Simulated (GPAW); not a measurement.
## Sn K ELNES/XANES of SnP (I4mm) from DFT

How does the Sn K edge of SnP (I4mm) move when the bonds are compressed or stretched?

Calculated with GPAW 26.7.0; X-ray absorption from dipole matrix elements to empty bands, plane-wave PAW LDA.

### Step 1. The starting structure

Symmetry: I4mm, No. 107, tetragonal system. Conventional cell: a = 3.831 Å, b = 3.831 Å, c = 5.963 Å, α = 90.00°, β = 90.00°, γ = 90.00°. Sn has 5 P at 2.55 to 2.74 Å nearest. Nearest to P lie 5 Sn at 2.55 to 2.74 Å. Farther neighbours are not listed.

As a file:

```cif
data_structure
_symmetry_space_group_name_H-M 'I4mm'
_symmetry_Int_Tables_number 107
_cell_length_a 3.8310
_cell_length_b 3.8310
_cell_length_c 5.9630
_cell_angle_alpha 90.000
_cell_angle_beta 90.000
_cell_angle_gamma 90.000
_cell_volume 87.52
loop_
_atom_site_label
_atom_site_type_symbol
_atom_site_symmetry_multiplicity
_atom_site_Wyckoff_symbol
_atom_site_fract_x
_atom_site_fract_y
_atom_site_fract_z
_atom_site_occupancy
Sn1 Sn 2 a 0.00000 0.00000 0.00000 1
P1 P 2 a 0.00000 0.00000 0.42800 1
```

### Step 2. Ground state of the crystal

A plain self-consistent run shows whether there is a gap, which decides the set-up of the core-hole run.

Contents of scf.py:

```python
import numpy as np
from ase import Atoms
from ase.parallel import parprint, paropen
from gpaw import GPAW, PW, FermiDirac, Mixer, MixerDif, setup_paths
from gpaw.test import gen
setup_paths.insert(0, '.')
gen('Sn', name='nch1s', xcname='LDA', corehole=(1, 0, 0), write_xml=True)
from gpaw.mpi import world
world.barrier()

atoms = Atoms('SnP',
    cell=[[-1.9155, 1.9155, 2.9815],
     [1.9155, -1.9155, 2.9815],
     [1.9155, 1.9155, -2.9815]],
    scaled_positions=[[0, 0, 0],
     [0.428, 0.428, 0]],
    pbc=True)
atoms.calc = calc = GPAW(legacy_gpaw=True, mode=PW(430), xc='LDA', setups={0: 'nch1s'},
    kpts={'size': (9, 9, 9), 'gamma': True}, occupations=FermiDirac(0.05),
    charge=0, mixer=Mixer(0.1, 5, 50), maxiter=150,
    convergence={'density': 0.0001}, txt='scf.txt')
energy = atoms.get_potential_energy() + calc.get_reference_energy()
ef = calc.get_fermi_level()
out = dict(energy=energy, fermi=ef, forces=atoms.get_forces().tolist())
parprint(f'all-electron energy {energy:.4f} eV, Fermi level {ef:.4f} eV')
ev = np.array([[calc.get_eigenvalues(k, s) for k in range(len(calc.get_ibz_k_points()))] for s in range(calc.get_number_of_spins())])
out['homo'], out['lumo'], out['counts'] = ev[ev < ef].max(), ev[ev > ef].min(), sorted(set((ev < ef).sum((0, 2)).tolist()))
out['filled'] = (ev[:, 0] < ef).sum(1).tolist()
import json
with paropen('out.json', 'w') as f:
    json.dump(out, f)
```

The run is started by

```sh
> OMP_NUM_THREADS=1 mpirun -n 2 gpaw python scf.py
```

Numbers of over 12 decimals in the logs are rounded to 6 here.

Log:

```text
Input parameters:
  convergence: {density: 0.0001}
  kpts: {gamma: True,
         size: (9, 9, 9)}
  maxiter: 150
  mixer: {backend: pulay,
          beta: 0.1,
          method: separate,
          nmaxold: 5,
          weight: 50}
  mode: {ecut: 430.0,
         name: pw}
  occupations: {fixmagmom: False,
                name: fermi-dirac,
                width: 0.05}
  setups: {0: nch1s}

Initialize ...

[... PAW data sets ...]

Reference energy: -177138.192618  # eV

Spin-paired calculation

[... convergence settings ...]
Symmetries present (total): 8
  [... symmetry matrices ...]

729 k-points: 9 x 9 x 9 Monkhorst-Pack grid
75 k-points in the irreducible part of the Brillouin zone
       k-points in crystal coordinates                weights
   0:     0.00000000    0.00000000    0.00000000          1/729
   1:     0.11111111   -0.11111111    0.00000000          4/729
   2:     0.11111111   -0.11111111    0.11111111          4/729
   3:     0.11111111    0.00000000    0.00000000          8/729
   4:     0.11111111    0.11111111   -0.11111111          2/729
   5:     0.22222222   -0.22222222    0.00000000          4/729
   6:     0.22222222   -0.22222222    0.11111111          8/729
   7:     0.22222222   -0.22222222    0.22222222          4/729
   8:     0.22222222   -0.11111111    0.00000000         16/729
   9:     0.22222222   -0.11111111    0.11111111          8/729
          ...
  74:     0.44444444    0.44444444    0.44444444          8/729

Wave functions: Plane wave expansion
  Cutoff energy: 430.000 eV
  Number of coefficients (min, max): 866, 903
  Pulay-stress correction: 0.000000 eV/Ang^3 (de/decut=0.000000)
  Using FFTW library
  Wavefunction extrapolation:
    Improved wavefunction reuse through dual PAW basis

Occupation numbers: Fermi-Dirac:
  width: 0.0500  # eV

Eigensolver
   Davidson(niter=2)

Densities:
  Coarse grid: 20*20*20 grid
  Fine grid: 40*40*40 grid
  Total Charge: 0.000000

Density mixing:
  Method: separate
  Backend: pulay
  Linear mixing parameter: 0.1
  old densities: 5
  Width of damping distribution: 1.1
  Damping of long wavelength oscillations: 50

[... Hamiltonian set-up ...]
Number of atoms: 2
Number of atomic orbitals: 13
Number of bands in calculation: 13
Number of valence electrons: 19
Bands to converge: occupied

... initialized

Initializing position-dependent things.

Density initialized from atomic densities
Creating initial wave functions:
  13 bands from LCAO basis set

       P

       Sn

Atomic positions and initial magnetic moments

Positions:
   0 Sn     0.000000    0.000000    0.000000    ( 0.0000,  0.0000,  0.0000)
   1 P      0.000000   -0.000000    2.552164    ( 0.0000,  0.0000,  0.0000)

Unit cell:
           periodic     x           y           z      points  spacing
  1. axis:    yes   -1.915500    1.915500    2.981500    20     0.1612
  2. axis:    yes    1.915500   -1.915500    2.981500    20     0.1612
  3. axis:    yes    1.915500    1.915500   -2.981500    20     0.1354

  Lengths:   4.028352   4.028352   4.028352
  Angles:  123.215583 123.215583  84.515206

Effective grid spacing dv^(1/3) = 0.1762

iter:   1   -10.927857
iter:   2   -10.874559   -1.38  -1.27
iter:   3   -10.771504   -1.96  -1.35
iter:   4   -10.768785   -3.23  -1.70
iter:   5   -10.765870c  -3.48  -1.85
iter:   6   -10.765567c  -4.43  -2.68
iter:   7   -10.765499c  -4.96  -2.89
iter:   8   -10.765451c  -5.05  -3.08
iter:   9   -10.765441c  -6.47  -3.38
iter:  10   -10.765451c  -6.24  -3.43
iter:  11   -10.765460c  -6.52  -3.46
iter:  12   -10.765439c  -5.93  -3.37
iter:  13   -10.765438c  -6.51  -3.91
iter:  14   -10.765438c  -7.74c -4.14c

Converged after 14 iterations.

Dipole moment: (0.000000, 0.000000, -0.426655) |e|*Ang

Energy contributions relative to reference atoms: (reference = -177138.192618)

Kinetic:        +11.942572
Potential:      -10.925416
External:        +0.000000
XC:             -11.780852
Entropy (-ST):   -0.006373
Local:           +0.001444
SIC:             +0.000000
--------------------------
Free energy:    -10.768625
Extrapolated:   -10.765438

Showing only first 2 kpts
 Kpt  Band  Eigenvalues  Occupancy
  0     7      5.64984    2.00000
  0     8      5.64984    2.00000
  0     9      5.99748    2.00000
  0    10     11.18859    0.00000

  1     7      5.24205    2.00000
  1     8      5.60401    2.00000
  1     9      7.63094    0.00041
  1    10     10.63024    0.00000

Fermi level: 7.20604

No gap
No difference between direct/indirect transitions

Forces in eV/Ang:
  0 Sn    0.00000    0.00000   -0.23450
  1 P     0.00000    0.00000    0.24562
Scalar-relativistic atomic LDA calculation for Sn (Tin, Z=50)
Core hole in 1s state (1s occupation: 2.0)
750 radial gridpoints.
|------------------------------------------------|
|------------------------------------------------|
[... the atom generator's iteration count ...]

Energy contributions:
-------------------------
Kinetic:    +6433.602378
XC:          -159.347132
Potential: -12443.201828
-------------------------
Total:      -6168.946582

state      eigenvalue         ekin         rmax
-----------------------------------------------
1s^2.0 : -1063.730537  1353.317949        0.019
2s^2.0 :  -160.675785   281.234255        0.106
2p^6.0 :  -144.457695   266.941499        0.085
3s^2.0 :   -30.987638    80.007389        0.308
3p^6.0 :   -25.667637    74.293258        0.301
3d^10.0:   -17.408854    67.551481        0.251
4s^2.0 :    -4.906972    21.601013        0.745
4p^6.0 :    -3.291998    18.274761        0.788
4d^10.0:    -0.952163    12.016196        0.887
5s^2.0 :    -0.396843     2.800661        2.004
5p^2.0 :    -0.142200     1.472983        2.539
-----------------------------------------------
(units: Bohr and Hartree)

Generating PAW setup
Kinetic energy of the core from tauc = 6485.771847213579
Cutoffs:
rc(s)=2.270
rc(p)=2.400
rc(d)=2.240
rc(vbar)=2.250
rc(comp)=2.260
rc(nct)=2.400

Kinetic energy of the core states: 6304.893134
Charge: 0.0
Core electrons: 36.0
Valence electrons: 14.0
Pseudo-core charge: 0.328396
Shape function alpha=1.958
Pseudo-electron charge 6.835440
state    eigenvalue         norm
--------------------------------
5s(2) :    -0.396843     1.152734
*s    :     0.603157
5p(2) :    -0.142200     1.024228
*p    :     0.857800
4d(10):    -0.952163     0.215312
*d    :     0.047837
--------------------------------

Diagonalizing with gridspacing h=0.050

state   all-electron     PAW
-------------------------------
5s:      -0.396843    -0.397377
5p:      -0.142200    -0.142842
4d:      -0.952163    -0.953074
*f:                    0.066259
-------------------------------
all-electron energy -177148.9581 eV, Fermi level 7.2060 eV
```

Wall time 11 s (2 MPI ranks of Arm Neoverse V1, shared host); peak memory 0.17 GiB; 22 s of CPU time.

The mesh shows no gap, so the system is treated as a metal and the core electron is put at the Fermi level (neutral cell).

### Step 3. Reference energy of the supercell

The photon energy needs a difference of total energies, so the cell and mesh of the coming hole run are first run without a hole.

Edit scf.py of step 2 so:

```diff
@@ -10,11 +10,17 @@
 
-atoms = Atoms('SnP',
-    cell=[[-1.9155, 1.9155, 2.9815],
-     [1.9155, -1.9155, 2.9815],
-     [1.9155, 1.9155, -2.9815]],
+atoms = Atoms('Sn4P4',
+    cell=[[3.831, -3.831, 0],
+     [-3.831, -3.831, 0],
+     [0, 3.831, -5.963]],
     scaled_positions=[[0, 0, 0],
-     [0.428, 0.428, 0]],
+     [0.75, 0.25, 0.5],
+     [0.5, 0.5, 0],
+     [0.25, 0.75, 0.5],
+     [0.786, 0.786, 0.572],
+     [0.536, 0.036, 0.072],
+     [0.286, 0.286, 0.572],
+     [0.036, 0.536, 0.072]],
     pbc=True)
 atoms.calc = calc = GPAW(legacy_gpaw=True, mode=PW(430), xc='LDA', setups={0: 'nch1s'},
-    kpts={'size': (9, 9, 9), 'gamma': True}, occupations=FermiDirac(0.05),
+    kpts={'size': (5, 5, 5), 'gamma': True}, occupations=FermiDirac(0.1),
     charge=0, mixer=Mixer(0.1, 5, 50), maxiter=150,
```

Log:

```text
Input parameters:
  convergence: {density: 0.0001}
  kpts: {gamma: True,
         size: (5, 5, 5)}
  maxiter: 150
  mixer: {backend: pulay,
          beta: 0.1,
          method: separate,
          nmaxold: 5,
          weight: 50}
  mode: {ecut: 430.0,
         name: pw}
  occupations: {fixmagmom: False,
                name: fermi-dirac,
                width: 0.1}
  setups: {0: nch1s}

Initialize ...

[...]
<dir> UserWarning: Initial realspace grid (27,27,35) inconsistent with symmetries.
  warnings.warn(
<dir> UserWarning: Using symmetrized grid: (35,35,35).

  warnings.warn('Using symmetrized grid: ({},{},{}).\n'.format(*N_c))
<dir> UserWarning: Initial realspace grid (27,27,35) inconsistent with symmetries.
  warnings.warn(
<dir> UserWarning: Using symmetrized grid: (35,35,35).

  warnings.warn('Using symmetrized grid: ({},{},{}).\n'.format(*N_c))
all-electron energy -708595.9098 eV, Fermi level 7.0482 eV
[key lines of the parts left out:]
Converged after 14 iterations.
Dipole moment: (-0.000000, -3.167315, 14.950543) |e|*Ang
Free energy:    -43.163867
Fermi level: 7.04822
```

The job ended after 60 s (2 MPI ranks; peak memory 0.27 GiB).

Reference energy: -708595.910 eV with the cores included.

[end of part 1 of 3]

[Banner, clock and machine lines of the logs are left out without a mark of their own.]

[Logs are printed without paths, hosts, clocks, repeated set-up lines and the standing remarks that a program may print on its own settings, such as how far it seeks lower states.]

[Hosts, paths, dates, database ids (printed as entryN), source tags and the programs' standing remarks are cut or masked in the printed files.]

[Lists of maxima count a maximum above −3 eV only where it reaches 4 % of the highest in the window and stands out from its surroundings by 2 % of it (1.5 % where it reaches 55 %); shoulders and weaker maxima are passed over, and of the rest the first, up to two pre-edge ones and the few strongest are named.]
